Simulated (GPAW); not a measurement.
Two runs on CdS (Hawleyite).

```xyz
2
Lattice="0.0000 2.9165 2.9165 2.9165 0.0000 2.9165 2.9165 2.9165 0.0000" Properties=species:S:1:pos:R:3 pbc="T T T"
Cd    0.0000    0.0000    0.0000
S     1.4582    1.4583    1.4582
```

The cell and positions come from the Crystallography Open Database and are kept as given unless a step says otherwise.

The first (GPAW, G0W0 on LDA, PAW, 6×6×6 mesh, 260 bands, screening to 175 eV, Godby-Needs plasmon pole) moved the gap on the mesh from 0.85 eV to 1.92 eV.

Q: What gap does the second give (GPAW, G0W0 with rALDA vertex on LDA, PAW, 6×6×6 mesh, 121 bands, screening to 105 eV, Godby-Needs plasmon pole)?

1.98 eV, that is +0.06 eV from the first. 

These stock PAW sets were not made for GW.

In the G0W0 with rALDA vertex run levels were corrected at 1 k point alone, so a gap called «on the mesh» is the least over those, and an edge elsewhere would be missed.

Wall times in the study that this comes from, which may hold more runs than are used here (GPAW, LDA, CdS, 2 atoms, k-mesh 6×6×6, cutoff 450 eV), all on 12 MPI ranks of Arm Neoverse V1, shared host:

| run | bands | screening cutoff | frequencies | wall time |
| --- | --- | --- | --- | --- |
| states at fixed density | 270 | – | – | 7.8 s |
| GW | 260 | 175 eV | plasmon pole | 10 min |
| GW | 121 | 105 eV | plasmon pole | 94 s |

Each time is that of one step. Some steps read the files of earlier runs, which need not all be listed here.

[Paths, hosts, dates, memory and timing lines, banners, echoed tables and standing remarks are left out of the program output.]

[Logs are printed without paths, hosts, clocks, repeated set-up lines and the standing remarks that a program may print on its own settings, such as how far it seeks lower states.]

[Runs of the session that timed out or met a known fault of the program may be left out.]

[Hosts, paths, dates, database ids (printed as entryN), source tags and the programs' standing remarks are cut or masked in the printed files.]
